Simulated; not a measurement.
# The substitutional impurity Te_Br in Li6MgBr8 (Fm-3m) at charge −1, part 2 of 2

How does the lattice of Li6MgBr8 (Fm-3m) respond to Te_Br at charge −1, and which states lie at the filling edge? The model is a cell of 60 host atoms with 1 Br taken out and 1 Te put in.

Plane-wave PAW DFT, PBEsol; relaxation and single points of a defect supercell at fixed charge in a uniform background.

So far: Starting point; Relaxation, PBEsol.

## (3) Levels and charges at this geometry

Level of this step: plane-wave PAW DFT, PBEsol; single point of a charged defect supercell on the structure relaxed with PBEsol.

The relaxed structure is kept and the sampling changed to a 2×2×2 shifted mesh. This run also reports how far each state near the gap is spread.

The sampling is now a 2×2×2 shifted mesh.

Contents of qm1.point/input.yaml:

```yaml
crystal:
  checkpoint: "../qm1.relax.run"
  host: checkpoint
total_charge: -1
basis:
  ecutwfc: 420
  xc_grid: 2
hamiltonian:
  xc: pbesol
kpoints:
  mp_grid: { grid: [2, 2, 2], shift: [0.5, 0.5, 0.5] }
scf:
  occupations: { method: fermi_dirac, width: 0.01 }
  max_iter: 100
output:
  forces: true
  eigenvalues: true
  charged_corrections:
    epsilon: 3.52
    static_epsilon: 11.03
    defect_position: [0.25, 0.25, 0.75]
  eigenstates: { localisation: true }
  populations: true
  band_densities: [{ bands: [v1, v1] }, { bands: [c1, c1] }]
  write_density: true
  write_potential: true
  volumetric_format: npy
checkpoint:
  read: "../qm1.relax.run"
  write: "../qm1.point.run"
  compress: false
  write_wavefunctions: false
  write_every: 100000
```

The run is started by

```bash
$ dft run input.yaml --threads 4 --pin off --max-ram 7536MiB --backend cpu --events-out ev --progress --plain --runs-dir out
```

Numbers of over 12 decimals in the logs are rounded to 6 here.

Output:

```text
[...]
crystal.checkpoint: the structure is that of <dir>, a `relax` run, at its step 4: its result, under pbesol at a charge of -1 e; 60 atoms read, 0 with a starting moment; crystal.structure_sha256 for this input is
[...]
Crystal: 60 atoms, lattice volume = 1276.281 Å³
Basis set: ecut = 420 eV, 24885 PW (Γ), exchange–correlation on 150×150×150 points (8 copies of the dense FFT grid, shifted against one another)
Bands: 233, of which v1, the nominal top of the filled ones, is band 173 counted from 1 (172 counted from 0)
Symmetry: 1 space group operations
[...]
k-points: 4 of 8 (time reversal used)
[...]
SCF iter   5: F=-104338.114998 eV  HF=-104338.114998 eV  |F-HF|=4.38e-8  |Δ(HF+E_count)|=   2.07e-7  Δρ=2.18e-6  dr2=5.10e-8  ethr=2.89e-11  ⟨swp⟩=24.0  Hψ=9717  notcnv=0
SCF 1 converged in 5 iterations: F = -104338.114998 eV  dr2 = 5.10e-8
[...]
SCF converged after 5 iterations
Free energy (F): -104338.114998 eV
[...]
Internal energy: -104338.114998 eV  (E = F + TS)
E sigma→0 (E₀):  -104338.114998 eV
Fermi energy:    5.908945 eV
[...]
--- Forces (eV/Å), atoms counted from 1 ---
  atom   1  Li     0.00107018    -0.00717565     0.00255426
  atom   2  Li    -0.00400336     0.01078423    -0.00010247
  [... 4 atoms left out ...]
  atom   7  Li     0.01238314    -0.00310193    -0.00360941
  [... 1 atom left out ...]
  atom   9  Li    -0.00911273     0.00291155    -0.00051899
  [... 3 atoms left out ...]
  atom  13  Li    -0.00585831    -0.01200931    -0.00274310
  [... 3 atoms left out ...]
  atom  17  Li     0.00281456    -0.00117973     0.01398669
  [... 3 atoms left out ...]
  atom  21  Li     0.00914679    -0.00181415    -0.00863206
  [... 11 atoms left out ...]
  atom  33  Te     0.00262282    -0.00369952    -0.00056075
  [... 8 atoms left out ...]
  atom  42  Br    -0.00097894     0.00400981     0.00342788
  [... 9 atoms left out ...]
  atom  52  Br     0.00691870     0.00339300     0.00259267
  [... 6 atoms left out ...]
  atom  59  Br     0.00366352    -0.00188712     0.00239343
  [... 1 atom left out ...]
  max |Σ_I F_I| component: 2.05e-4 eV/Å
--- Charged-cell corrections in eV (Makov–Payne, q = -1.000 e, ε = 3.520 of the electrons, 11.030 with the ions) ---
[...]
E_corr1          = +0.535018  (monopole, q²α_M/2εL)
  F Makov-Payne    = n/a  (the rows are of the electrons' constant alone; dft place-levels tells what screens the charge)
[...]
--- Band table (eV) ---
[...]
[... further k-points left out ...]
--- Löwdin populations: 60 sites ---
  site symbol       q [e]
     0     Li      2.4018
     1     Li      2.4011
  [... 4 atoms left out ...]
     6     Li      2.4011
  [... 1 atom left out ...]
     8     Li      2.4010
  [... 3 atoms left out ...]
    12     Li      2.4011
  [... 3 atoms left out ...]
    16     Li      2.4010
  [... 3 atoms left out ...]
    20     Li      2.4011
  [... 11 atoms left out ...]
    32     Te     17.1639
  [... 8 atoms left out ...]
    41     Br      7.5607
  [... 9 atoms left out ...]
    51     Br      7.5605
  [... 6 atoms left out ...]
    58     Br      7.5607
  [... 1 atom left out ...]
  spilling = 0.007407 (of n_electrons = 346.000000)
--- Band densities, each state counted as filled ---
  window                                       electrons  max residual (eV)  cut levels
  bands: [v1, v1]                               2.000000             1.9e-9           0
  bands: [c1, c1]                               2.000000             2.5e-4           0
```

It took 1.8 min on 4 threads of Arm Neoverse V2, shared host; peak memory 5 GiB.

The column dr2 measures how far the density is from self-consistency, as an energy; F and HF (Harris–Foulkes) agree once it is small.

Under PBEsol at a 2×2×2 shifted mesh the largest force component on this structure is 0.01 eV/Å.

From eigenstates.tsv, first k-point; energies on the run's zero. The participation number counts the atoms that a state is spread over, of 60; bands count from 0.

| spin | band | energy (eV) | occupation | participation | largest share on | share |
| --- | --- | --- | --- | --- | --- | --- |
| both | 167 | 2.332 | 2.00 | 31.4 | Br34 | 0.05 |
| both | 168 | 2.394 | 2.00 | 30.5 | Br29 | 0.06 |
| both | 169 | 2.395 | 2.00 | 30.4 | Br30 | 0.06 |
| both | 170 | 3.998 | 2.00 | 3.3 | Te33 | 0.53 |
| both | 171 | 4.070 | 2.00 | 3.4 | Te33 | 0.52 |
| both | 172 | 4.074 | 2.00 | 3.4 | Te33 | 0.52 |
| both | 173 | 7.740 | 0.00 | 29.0 | Mg28 | 0.08 |
| both | 174 | 8.223 | 0.00 | 56.3 | Br32 | 0.03 |
| both | 175 | 8.405 | 0.00 | 52.5 | Mg28 | 0.05 |
| both | 176 | 8.609 | 0.00 | 13.4 | Mg26 | 0.22 |
| both | 177 | 8.611 | 0.00 | 13.4 | Mg25 | 0.20 |

Under PBEsol at the first k-point of a 2×2×2 shifted mesh, the highest filled state is spread over 3 of 60 atoms, and the lowest empty one, 3.67 eV above it, is spread over 29 of 60 atoms.

Löwdin populations of the atoms near the centre, and their excess over far atoms of the same element, which can also hold differences between inequivalent host sites (the log counts sites from 0):

| atom | distance from the centre (Å) | electrons | excess |
| --- | --- | --- | --- |
| Te33 | 0.01 | 17.164 | - |
| Li17 | 2.66 | 2.401 | 0.000 |
| Li7 | 2.66 | 2.401 | 0.000 |
| Li13 | 2.66 | 2.401 | 0.000 |
| Li2 | 2.66 | 2.401 | 0.000 |
| Li9 | 2.67 | 2.401 | 0.000 |
| Li21 | 2.67 | 2.401 | 0.000 |
| Br42 | 3.92 | 7.561 | 0.000 |

Smooth density of the highest filled band in the ac plane at fractional y = 0.250, through the centre, with atoms of Li and Br and Te within 0.45 Å of it.

Ten steps, logarithmic in the rise over the least value, from '_' (0.00 Å⁻³) to '@' (0.17 Å⁻³), each cell a mean:
```
++++==....::::::::..________________________________....__::
==--....--++++++++--..__________________________________..--
..__::==**######**==::____________________________________..
__::==**##@@@@@@##==........________________________________
__--++##%%@@@@%%**--======::________________________________
::--++##%%@@####**######++==::::..________________________::
..::==++****++##%%@@@@%%**==::....________________________..
__..::--::::++%%@@@@@@##**==..______________________________
__________--**%%@@%%%%**==::________________________________
________..--++**##****==::..::::::__________________________
__________::--======--....==++++::__________________________
____________..::::..____--++++::..::::..____________________
____________..::::______::--::::++++--::..__________________
____________________________..==++==--::____________________
____________________________..::----::..____________________
______________________________......______....______________
________________________________________..::::______________
________________________________________::::____....________
______________________________________________::::..________
____________________________________________..::..________..
..____________________________________________________..::::
::__________________________________________________::--====
::......______....________________________________..::==++++
__====::____..--::________________________________..::--==::
```
Columns run along a (10.8 Å), rows up along c (10.8 Å). Atoms in or near the plane, at fractional coordinates: Li at (0.00, 0.25), Li at (0.50, 0.75), Li at (0.00, 0.75), Li at (0.50, 0.25), Li at (0.25, 0.99), Li at (0.75, 0.50), Li at (0.25, 0.50), Li at (0.75, 0.00), Br at (0.25, 0.25), Br at (0.75, 0.75), Te at (0.25, 0.75), Br at (0.75, 0.25), Br at (0.99, 0.01), Br at (0.51, 0.49) and more.

Smooth density of the lowest empty band in the ac plane at fractional y = 0.250, through the centre, with atoms of Li and Br and Te within 0.45 Å of it.

Values in units of 1e-3 Å⁻³, 13 rows by 16 columns, each cell a mean:
```
3.2 0.9 0.1 0.2 0.3 0.1 0.3 3.0 3.0 1.2 0.3 0.5 0.5 0.4 0.5 2.7
0.2 0.1 0.1 0.2 0.2 0.1 0.1 0.2 0.3 0.4 0.5 0.3 0.3 0.5 0.5 0.3
0.3 0.1 0.2 0.4 0.4 0.3 0.1 0.2 0.4 0.7 0.3 1.3 1.5 0.5 0.6 0.5
0.4 0.1 0.3 0.4 0.2 0.4 0.1 0.3 0.5 0.7 0.3 1.6 1.6 0.6 0.6 0.5
0.1 0.1 0.1 0.3 0.3 0.1 0.1 0.1 0.3 0.5 0.4 0.3 0.4 0.4 0.6 0.4
2.5 0.5 0.1 0.1 0.2 0.1 0.2 2.0 2.3 0.6 0.4 0.5 0.5 0.5 0.4 2.0
2.8 1.6 0.2 0.4 0.5 0.3 0.6 3.4 2.4 2.3 0.2 0.3 0.5 0.2 1.2 3.2
1.9 0.4 0.6 0.7 0.7 0.6 0.3 1.4 2.3 0.6 0.1 0.2 0.2 0.2 0.3 2.1
0.3 0.5 0.4 0.5 0.7 0.3 0.5 0.4 0.2 0.2 0.1 0.3 0.3 0.1 0.2 0.2
0.5 0.5 0.4 1.7 1.5 0.8 0.4 0.4 0.5 0.2 0.2 0.8 0.7 0.4 0.2 0.3
0.3 0.6 0.3 1.0 1.2 0.3 0.5 0.4 0.2 0.2 0.1 0.5 0.6 0.1 0.2 0.2
0.9 0.3 0.6 0.6 0.5 0.6 0.4 0.7 1.2 0.3 0.1 0.2 0.1 0.2 0.1 1.0
2.9 1.3 0.3 0.5 0.5 0.4 0.5 3.2 2.8 2.2 0.2 0.3 0.4 0.2 1.1 3.3
```
Columns run along a (10.8 Å), rows up along c (10.8 Å). Atoms in or near the plane, at fractional coordinates: Li at (0.00, 0.25), Li at (0.50, 0.75), Li at (0.00, 0.75), Li at (0.50, 0.25), Li at (0.25, 0.99), Li at (0.75, 0.50), Li at (0.25, 0.50), Li at (0.75, 0.00), Br at (0.25, 0.25), Br at (0.75, 0.75), Te at (0.25, 0.75), Br at (0.75, 0.25), Br at (0.99, 0.01), Br at (0.51, 0.49) and more.

Valence density in the ac plane at fractional y = 0.250, through the centre, with atoms of Li and Br and Te within 0.45 Å of it. It is the smooth field of the valence electrons, not physical close to the nuclei.

Ten steps, logarithmic in the rise over the least value, from '_' (0 e/Å³) to '@' (14 e/Å³), each cell a mean:
```
====--::____==##**::__..::==========::..__==****..__..--====
==--::..______::..______..----==--::..______..________::--==
::..________........______....::....________....________....
________..::------::..__________________..::----::..________
==::__..::--**####==::..____----..____..--========::..____::
%%++....::==%%@@@@**--::..--##%%==____::====::--==--..__..**
##==....::==##@@%%**--::..::****--____::====--====--..__..++
________..::==++++--::..______________..::--====--::________
__________..::::::::..__________________....::::..__________
::::..______......________..::--::..__________________..::::
====--..____::==--______::--======--::____..--::____..::====
--====::____++%%##::__..--====--====::..__++%%##::__..--==--
--==--::____--**++..__..--====--====::..__==##**..__..--==--
====::..________________::--======--..______....____..::--==
::::..________....________..::::::..________....______....::
__________..::----::..__________________..::----::..________
--..____..--========::..____::--..____..--========::..____::
%%++__..::====::--==--..__::##%%++____::====::--==--..__::##
##==____::====--====--..__..++##==____::====--====--..__..**
..______..::======--::________..______..::======--::________
....______....::::..________......______....::::..______....
----..__________________..::------::..________________..::--
====--..____..--::______::========--::____..----____..--====
::====::____++%%##::__..--==--::====::..__++%%##::__::--==--
```
Columns run along a (10.8 Å), rows up along c (10.8 Å). Atoms in or near the plane, at fractional coordinates: Li at (0.00, 0.25), Li at (0.50, 0.75), Li at (0.00, 0.75), Li at (0.50, 0.25), Li at (0.25, 0.99), Li at (0.75, 0.50), Li at (0.25, 0.50), Li at (0.75, 0.00), Br at (0.25, 0.25), Br at (0.75, 0.75), Te at (0.25, 0.75), Br at (0.75, 0.25), Br at (0.99, 0.01), Br at (0.51, 0.49) and more.

## (4) Summary of results

| Quantity | Value |
| --- | --- |
| charge | −1 |
| total moment | none, the run has no spin polarisation |
| energy gained in the first finished relaxation of this state as set up | 0.41 eV, from the randomly displaced start |
| largest displacement from the ideal sites | 0.09 Å |
| neighbours of Te33 | Li 2.66, Li 2.66, Li 2.66, Li 2.66, Li 2.66, Li 2.66 Å |
| correction by place-levels, image charge and alignment (PBEsol) | 0.05 eV |
| move of Te33 off its site | 0.00 Å |
| highest filled state at the first k-point | spread over 3 of 60 atoms |
| lowest empty state at the first k-point | 3.67 eV above it, spread over 29 of 60 atoms |

At charge −1 the cell relaxes by 0.41 eV from its start (a figure that depends in part on that start) in its first finished relaxation; after the last one (PBEsol) atoms stand up to 0.09 Å from the ideal sites; at the first k-point the highest filled state is spread over 3 of 60 atoms and the lowest empty one lies 3.67 eV above it. place-levels (PBEsol) holds charge −1 at 0 μB, and puts (0/−1) at 1.63 eV above the valence top, with a gap of 4.68 eV. The energy fell by 0.414 eV from the randomly displaced start; against the sites as typed, Br41 ends farthest off, by 0.09 Å, once the mean shift is taken out. Against a neutral run at the same places, place-levels reads the difference in charge as narrow (1.46 Å where it is widest against the cell, wide from 1.88 Å); the carrier so read can be that of either run. What this leaves open: PBEsol makes the gap too small and tends to spread out bound carriers; spin–orbit coupling, which can matter with heavy atoms, is left out.

[Logs are printed without paths, hosts, clocks, repeated set-up lines and the standing remarks that a program may print on its own settings, such as how far it seeks lower states.]

[Hosts, paths, dates, database ids (printed as entryN), source tags and the programs' standing remarks are cut or masked in the printed files.]

[A defect's name tells the site on which it was built; relaxed atoms can leave that site.]

[For some hosts the program warned that the k-mesh of the response run may be too coarse for force constants and the static dielectric constant; such warnings are not shown here.]
